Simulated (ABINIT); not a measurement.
## LiBr (Fm-3m): a self-consistent loop beyond G0W0, cycle by cycle

How far does self-consistency move the gap of LiBr (Fm-3m)?

Calculated with ABINIT 10.8.3; PBE and many-body steps on it, plane waves.

### 1. The starting structure

The structure is cubic, space group Fm-3m (No. 225). Conventional cell: a = 5.501 Å, b = 5.501 Å, c = 5.501 Å, α = 90.00°, β = 90.00°, γ = 90.00°. Li has 6 Br at 2.75 Å nearest. Nearest to Br lie 6 Li at 2.75 Å. Farther neighbours and most contacts between anions are not listed.

The cell and positions come from the Crystallography Open Database and are kept as given unless a step says otherwise.

### 2. Empty states on the mesh, 4×4×4 mesh, 40 bands

This step: ABINIT 10.8.3; DFT, PBE, plane waves, norm-conserving pseudopotentials.

The sums over transitions need many empty states on a uniform mesh; this step solves for them.

run.abi

```
acell 3*1.0 Angstrom
rprim 
  0.000000000000 2.750650000000 2.750650000000
  2.750650000000 0.000000000000 2.750650000000
  2.750650000000 2.750650000000 0.000000000000
ntypat 2
znucl 3 35
natom 2
typat 1 2
xred 
  0.000000000000 0.000000000000 0.000000000000
  0.500000000000 0.500000000000 0.500000000000
pp_dirpath "pseudos"
pseudos "Li.upf, Br.upf"
ecut 33
ngkpt 4 4 4
nshiftk 1
shiftk 0 0 0
kptopt 1
chksymbreak 0
iscf -2
irdden 1
istwfk *1
nband 40
nbdbuf 4
tolwfr 1e-09
nstep 60
prtvol 0
indata_prefix "in"
outdata_prefix "out"
tmpdata_prefix "tmp"
```

On the command line:

```console
OMP_NUM_THREADS=1 mpirun -n 4 abinit run.abi > log
```

Numbers of over 12 decimals in the logs are rounded to 6 here.

What it wrote:

```text
.Version 10.8.3 of ABINIT. v10.8.2 released Aug 2026.

 Symmetries : space group Fm -3 m (#225); Bravais cF (face-center cubic)
[... echo of the input left out ...]
== DATASET  1 ==================================================================
-   mpi_nproc: 4, omp_nthreads: 1 (-1 if OMP is not activated)

--- !DatasetInfo
iteration_state: {dtset: 1, }
dimensions: {natom: 2, nkpt: 8, mband: 40, nsppol: 1, nspinor: 1, nspden: 1, mpw: 2637, }
cutoff_energies: {ecut:  33.0, pawecutdg:  -1.0, }
[...]
1.25034    1.25034    1.25034    1.43374    1.43374    1.43374    1.48205    1.53480
   1.53480    1.70130    1.70130    1.70130    1.73116    1.73116    1.73116    1.73982
 prteigrs : prtvol=0 or 1, do not print more k-points.

== END DATASET(S) ==============================================================
================================================================================

 -outvars: echo values of variables after computation  --------
            nband          40
             nkpt           8
          spgroup         225
 [... the other variables as echoed above ...]

 Calculation completed.
```

It took 4.9 s on 4 MPI ranks of Intel Xeon Platinum 8488C (Sapphire Rapids), shared host; peak memory 0.29 GiB.

This step gave:

* gap: 4.938 eV
* k of the valence top: 0, 0, 0
* k of the conduction bottom: 0, 0, 0
* least direct gap: 4.938 eV
* k points computed: 8
* lowest point of the top converged band, above the valence top: 41.71 eV

On this mesh the gap is 4.938 eV.

The density comes from a self-consistent run that is not shown.

### 3. Screening, 4×4×4 mesh, 36 bands, screening to 108.8 eV

The RPA dielectric matrix is built and inverted for each q.

This step: RPA screening on PBE, plane waves, norm-conserving pseudopotentials.

Changes to run.abi since step 2:

```diff
@@ -20,10 +20,11 @@
 chksymbreak 0
-iscf -2
-irdden 1
 istwfk *1
-nband 40
-nbdbuf 4
-tolwfr 1e-09
-nstep 60
-prtvol 0
+occopt 1
+irdwfk 1
+optdriver 3
+nband 36
+ecuteps 4
+inclvkb 2
+awtr 1
+symchi 1
 indata_prefix "in"
```

What it wrote:

```text
.Version 10.8.3 of ABINIT. v10.8.2 released Aug 2026.

 Symmetries : space group Fm -3 m (#225); Bravais cF (face-center cubic)
[... echo of the input left out ...]
== DATASET  1 ==================================================================
-   mpi_nproc: 4, omp_nthreads: 1 (-1 if OMP is not activated)

--- !DatasetInfo
iteration_state: {dtset: 1, }
dimensions: {natom: 2, nkpt: 8, mband: 36, nsppol: 1, nspinor: 1, nspden: 1, mpw: 2637, }
cutoff_energies: {ecut:  33.0, pawecutdg:  -1.0, }
electrons: {nelect:   1.00000000E+01, charge:   0.00000000E+00, occopt:   1.00000000E+00, tsmear:   1.00000000E-02, }

 SCREENING: Calculation of the susceptibility and dielectric matrices

 Based on a program developped by R.W. Godby, V. Olevano, G. Onida, and L. Reining.
 Incorporated in ABINIT by V. Olevano, G.-M. Rignanese, and M. Torrent.
.Using double precision arithmetic ; gwpc =  8

[... cell and pseudopotentials left out ...]
--------------------------------------------------------------------------------

 ==== K-mesh for the wavefunctions ====
 Number of points in the irreducible wedge :     8
[... list of points left out ...]
 Together with 48 symmetry operations and time-reversal symmetry
 yields    64 points in the full Brillouin Zone.

 ==== Q-mesh for the screening function ====
 Number of points in the irreducible wedge :     8
[... list of points left out ...]
 Together with 48 symmetry operations and time-reversal symmetry
 yields    64 points in the full Brillouin Zone.

 setmesh: FFT mesh size selected  =    25x   25x   25
          total number of points  =        15625

 vcoul_init : cutoff-mode = AUXILIARY_FUNCTION
 q-points for optical limit:   1
     1)      0.000010    0.000020    0.000030

- screening: taking advantage of time-reversal symmetry
- Maximum band index for partially occupied states nbvw = 5
- Remaining bands to be divided among processors   nbcw = 31
- Number of bands treated by each node ~7

 Number of electrons calculated from density =   10.0000; Expected =   10.0000
 average of density, n =  0.035601
 r_s =    1.8857
 omega_plasma =   18.2008 [eV]

 calculating chi0 at frequencies [eV] :
  1    0.000000E+00    0.000000E+00
  2    0.000000E+00    1.820075E+01

--------------------------------------------------------------------------------
  q-point number  1        q = ( 0.000000, 0.000000, 0.000000) [r.l.u.]
--------------------------------------------------------------------------------
[... chi0 elements left out ...]
 For q-point:  0.000010 0.000020 0.000030
  dielectric constant =   3.3374
  dielectric constant without local fields =   3.9480

  Average fulfillment of the sum rule on Im[epsilon] for q-point    1 :     63.00  [%]
[... wings left out ...]
  q-point number  2        q = ( 0.250000, 0.000000, 0.000000) [r.l.u.]
--------------------------------------------------------------------------------
[... chi0 elements left out ...]
  Average fulfillment of the sum rule on Im[epsilon] for q-point    2 :     81.53  [%]

 [... 6 further q-points ...]
```

Elapsed: 3.3 s, on 4 MPI ranks; peak memory 0.45 GiB; 12 s of CPU time.

This step gave:

| Quantity | Value |
| --- | --- |
| ε∞ with local fields, on this mesh, along the program's q direction | 3.337 |
| the same without local fields | 3.948 |
| plasma frequency | 18.20 eV |
| plane waves in the screening matrix | 113 |

Local fields lower ε∞ by 15 %. On a Γ-centred mesh this coarse the value itself is usually too large, while a short band sum pulls it down.

### 4. G0W0

The self-energy is evaluated for the states that the input lists, and the levels follow from it, in one-shot runs by the linearised quasiparticle equation.

This step: G0W0 on PBE, plane waves, norm-conserving pseudopotentials.

Changes to run.abi since step 3:

```diff
@@ -23,8 +23,15 @@
 irdwfk 1
-optdriver 3
+optdriver 4
 nband 36
+gwcalctyp 0
+ecutsigx 33
+symsigma 1
+nkptgw 1
+kptgw 
+  0.0000000000 0.0000000000 0.0000000000
+bdgw 
+  3 9
 ecuteps 4
-inclvkb 2
-awtr 1
-symchi 1
+irdscr 1
+ppmodel 1
 indata_prefix "in"
```

What it wrote:

```text
.Version 10.8.3 of ABINIT. v10.8.2 released Aug 2026.

 Symmetries : space group Fm -3 m (#225); Bravais cF (face-center cubic)
[... echo of the input left out ...]
== DATASET  1 ==================================================================
-   mpi_nproc: 4, omp_nthreads: 1 (-1 if OMP is not activated)

--- !DatasetInfo
iteration_state: {dtset: 1, }
dimensions: {natom: 2, nkpt: 8, mband: 36, nsppol: 1, nspinor: 1, nspden: 1, mpw: 2637, }
cutoff_energies: {ecut:  33.0, pawecutdg:  -1.0, }
electrons: {nelect:   1.00000000E+01, charge:   0.00000000E+00, occopt:   1.00000000E+00, tsmear:   1.00000000E-02, }

 SIGMA: Calculation of the GW corrections

 Based on a program developped by R.W. Godby, V. Olevano, G. Onida, and L. Reining.
 Incorporated in ABINIT by V. Olevano, G.-M. Rignanese, and M. Torrent.
.Using double precision arithmetic ; gwpc =  8

[... cell and pseudopotentials left out ...]
--------------------------------------------------------------------------------

 ==== K-mesh for the wavefunctions ====
 Number of points in the irreducible wedge :     8
[... list of points left out ...]
 Together with 48 symmetry operations and time-reversal symmetry
 yields    64 points in the full Brillouin Zone.

 ==== Q-mesh for screening function ====
 Number of points in the irreducible wedge :     8
[... list of points left out ...]
 Together with 48 symmetry operations and time-reversal symmetry
 yields    64 points in the full Brillouin Zone.

 vcoul_init : cutoff-mode = AUXILIARY_FUNCTION
 q-points for optical limit:   1
     1)      0.000010    0.000020    0.000030
 setmesh: FFT mesh size selected  =    40x   40x   40
          total number of points  =        64000

 Number of electrons calculated from density =   10.0000; Expected =   10.0000
 average of density, n =  0.035601
 r_s =    1.8857
 omega_plasma =   18.2008 [eV]

 === KS Band Gaps ===
  >>>> For spin  1
   Minimum direct gap =   4.9381 [eV], located at k-point      :   0.0000  0.0000  0.0000
   Fundamental gap    =   4.9381 [eV], Top of valence bands at :   0.0000  0.0000  0.0000
                                       Bottom of conduction at :   0.0000  0.0000  0.0000
 SIGMA fundamental parameters:
 PLASMON POLE MODEL  1
 number of plane-waves for SigmaX                 2637
 number of plane-waves for SigmaC and W            113
 number of plane-waves for wavefunctions          2637
 number of bands                                    36
 number of independent spin polarizations            1
 number of spinorial components                      1
 number of k-points in IBZ                           8
 number of q-points in IBZ                           8
 number of symmetry operations                      48
 number of k-points in BZ                           64
 number of q-points in BZ                           64
 number of frequencies for dSigma/dE                 9
 frequency step for dSigma/dE [eV]                0.25
 number of omega for Sigma on real axis              0
 max omega for Sigma on real axis  [eV]           0.00
 zcut for avoiding poles [eV]                     0.10

 EPSILON^-1 parameters (SCR file):
 dimension of the eps^-1 matrix on file            113
 dimension of the eps^-1 matrix used               113
 number of plane-waves for wavefunctions          2637
 number of bands                                    36
 number of q-points in IBZ                           8
 number of frequencies                               2
 number of real frequencies                          1
 number of imag frequencies                          1

 matrix elements of self-energy operator (all in [eV])

 Perturbative Calculation

--- !SelfEnergy_ee
iteration_state: {dtset: 1, }
kpoint     : [   0.000,    0.000,    0.000, ]
spin       : 1
KS_gap     :    4.938
QP_gap     :    6.868
Delta_QP_KS:    1.930
data: !SigmaeeData |
     Band     E0 <VxcDFT>   SigX SigC(E0)      Z dSigC/dE  Sig(E)    E-E0       E
        3   0.621 -13.199 -16.749   2.272   0.811  -0.233 -14.235  -1.036  -0.415
        4   0.621 -13.199 -16.749   2.272   0.811  -0.233 -14.235  -1.036  -0.415
        5   0.621 -13.199 -16.749   2.272   0.811  -0.233 -14.235  -1.036  -0.415
        6   5.559  -8.498  -4.276  -3.162   0.842  -0.187  -7.605   0.893   6.453
        7  11.140  -8.410  -3.721  -3.349   0.833  -0.201  -7.294   1.116  12.256
        8  11.140  -8.410  -3.721  -3.349   0.833  -0.201  -7.294   1.116  12.256
        9  11.140  -8.410  -3.721  -3.349   0.833  -0.201  -7.294   1.116  12.256

== END DATASET(S) ==============================================================
================================================================================

 -outvars: echo values of variables after computation  --------
           etotal      0.0000000000E+00
            nband          36
             nkpt           8
          spgroup         225
 [... the other variables as echoed above ...]

 Calculation completed.
```

The job ended after 2.3 s (4 MPI ranks; peak memory 0.15 GiB).

Numbers from this step:

- G0W0 gap on the points computed: 6.868 eV
- starting gap on the mesh: 4.938 eV
- k of the valence top: 0, 0, 0
- k of the conduction bottom: 0, 0, 0
- Z at the valence top: 0.811
- Z at the conduction bottom: 0.842
- least direct G0W0 gap on the computed points: 6.868 eV

The gap on the mesh goes from 4.94 eV to 6.87 eV, a correction of +1.93 eV.

### 5. QSGW, cycle 1

This step: QSGW on PBE, plane waves, norm-conserving pseudopotentials.

Changes to run.abi since step 4:

```diff
@@ -25,10 +25,24 @@
 nband 36
-gwcalctyp 0
+gwcalctyp 28
 ecutsigx 33
-symsigma 1
-nkptgw 1
+symsigma 0
+nkptgw 8
 kptgw 
   0.0000000000 0.0000000000 0.0000000000
+  0.2500000000 0.0000000000 0.0000000000
+  0.5000000000 0.0000000000 0.0000000000
+  0.2500000000 0.2500000000 0.0000000000
+  0.5000000000 0.2500000000 0.0000000000
+  -0.2500000000 0.2500000000 0.0000000000
+  0.5000000000 0.5000000000 0.0000000000
+  -0.2500000000 0.5000000000 0.2500000000
 bdgw 
-  3 9
+  1 15
+  1 15
+  1 15
+  1 15
+  1 15
+  1 15
+  1 15
+  1 15
 ecuteps 4
@@ -36,2 +50,3 @@
 ppmodel 1
+rhoqpmix 0.3
 indata_prefix "in"
```

What it wrote:

```text
.Version 10.8.3 of ABINIT. v10.8.2 released Aug 2026.

 Symmetries : space group Fm -3 m (#225); Bravais cF (face-center cubic)
[... echo of the input left out ...]
== DATASET  1 ==================================================================
-   mpi_nproc: 4, omp_nthreads: 1 (-1 if OMP is not activated)

--- !DatasetInfo
iteration_state: {dtset: 1, }
dimensions: {natom: 2, nkpt: 8, mband: 36, nsppol: 1, nspinor: 1, nspden: 1, mpw: 2637, }
cutoff_energies: {ecut:  33.0, pawecutdg:  -1.0, }
electrons: {nelect:   1.00000000E+01, charge:   0.00000000E+00, occopt:   1.00000000E+00, tsmear:   1.00000000E-02, }

 SIGMA: Calculation of the GW corrections

 Based on a program developped by R.W. Godby, V. Olevano, G. Onida, and L. Reining.
 Incorporated in ABINIT by V. Olevano, G.-M. Rignanese, and M. Torrent.
.Using double precision arithmetic ; gwpc =  8

[... cell and pseudopotentials left out ...]
--------------------------------------------------------------------------------

 ==== K-mesh for the wavefunctions ====
 Number of points in the irreducible wedge :     8
[... list of points left out ...]
 Together with 48 symmetry operations and time-reversal symmetry
 yields    64 points in the full Brillouin Zone.

 ==== Q-mesh for screening function ====
 Number of points in the irreducible wedge :     8
[... list of points left out ...]
 Together with 48 symmetry operations and time-reversal symmetry
 yields    64 points in the full Brillouin Zone.

 vcoul_init : cutoff-mode = AUXILIARY_FUNCTION
 q-points for optical limit:   1
     1)      0.000010    0.000020    0.000030
 setmesh: FFT mesh size selected  =    40x   40x   40
          total number of points  =        64000

 Number of electrons calculated from density =   10.0000; Expected =   10.0000
[...]
QP_gap     :   10.080
Delta_QP_KS:    2.700
data: !SigmaeeData |
     Band     E_DFT   <VxcDFT>   E(N-1)  <Hhartree>   SigX  SigC[E(N-1)]    Z     dSigC/dE  Sig[E(N)]  DeltaE  E(N)_pert E(N)_diago
[...]
--- !SelfEnergy_ee
iteration_state: {dtset: 1, }
kpoint     : [  -0.250,    0.500,    0.250, ]
spin       : 1
KS_gap     :    9.153
QP_gap     :   12.083
Delta_QP_KS:    2.930
data: !SigmaeeData |
     Band     E_DFT   <VxcDFT>   E(N-1)  <Hhartree>   SigX  SigC[E(N-1)]    Z     dSigC/dE  Sig[E(N)]  DeltaE  E(N)_pert E(N)_diago
[...]
14    21.697    -8.167    21.697    29.864    -2.126    -4.863     1.000     0.000    -6.989     1.178    22.875    22.895
       15    21.697    -8.167    21.697    29.864    -2.126    -4.863     1.000     0.000    -6.989     1.178    22.875    22.895

 New Fermi energy :        1.096812E-01 Ha ,    2.984578E+00 eV
 New Exchange energy :    -4.050858E+00 Ha ,   -1.102295E+02 eV

 === QP Band Gaps ===
  >>>> For spin  1
   Minimum direct gap =   7.2853 [eV], located at k-point      :   0.0000  0.0000  0.0000
   Fundamental gap    =   7.2853 [eV], Top of valence bands at :   0.0000  0.0000  0.0000
                                       Bottom of conduction at :   0.0000  0.0000  0.0000

 writing QP data on file : out_QPS

 Convergence of QP corrections
 >>>>> For spin  1 <<<<<
.  kptgw no:  1; Maximum DeltaE = (  -9.496  -0.001) for band index:  1
.  kptgw no:  2; Maximum DeltaE = (  -9.495   0.000) for band index:  1
.  kptgw no:  3; Maximum DeltaE = (  -9.494   0.009) for band index:  1
[...]
.  kptgw no:  7; Maximum DeltaE = (  -9.488   0.009) for band index:  1
.  kptgw no:  8; Maximum DeltaE = (  -9.491   0.012) for band index:  1

== END DATASET(S) ==============================================================
================================================================================

 -outvars: echo values of variables after computation  --------
           etotal      0.0000000000E+00
            nband          36
             nkpt           8
          spgroup         225
 [... the other variables as echoed above ...]

 Calculation completed.
```

It took 32 s on 4 MPI ranks; peak memory 1 GiB.

This step gave:

```yaml
quasiparticle_gap_on_the_mesh: 7.285 eV
gap_of_the_density_functional_on_the_mesh: 4.938 eV
k_of_the_valence_top: 0, 0, 0
k_of_the_conduction_bottom: 0, 0, 0
z_at_the_valence_top: 1
z_at_the_conduction_bottom: 1
least_direct_quasiparticle_gap_on_the_computed_points: 7.285 eV
```

Against G0W0 in ABINIT (4×4×4 mesh, 36 bands, screening to 108.8 eV, Godby-Needs plasmon pole), the gap moves by +0.417 eV.

(Part 1 of 3 ends here.)

[Paths, hosts, dates, memory and timing lines, banners, echoed tables and standing remarks are left out of the program output.]

[Logs are printed without paths, hosts, clocks, repeated set-up lines and the standing remarks that a program may print on its own settings, such as how far it seeks lower states.]

[Runs of the session that timed out or met a known fault of the program may be left out.]

[Hosts, paths, dates, database ids (printed as entryN), source tags and the programs' standing remarks are cut or masked in the printed files.]

[G0W0 gaps are taken among the corrected bands and points alone; a level outside them can change the order at an edge.]

[Where the unnamed code stands beside ABINIT at settings called matched, ABINIT's density can come from a denser mesh and the files from another edition; pairs whose starting gaps differed by over 0.03 eV were left out, so agreement reads better than it is.]
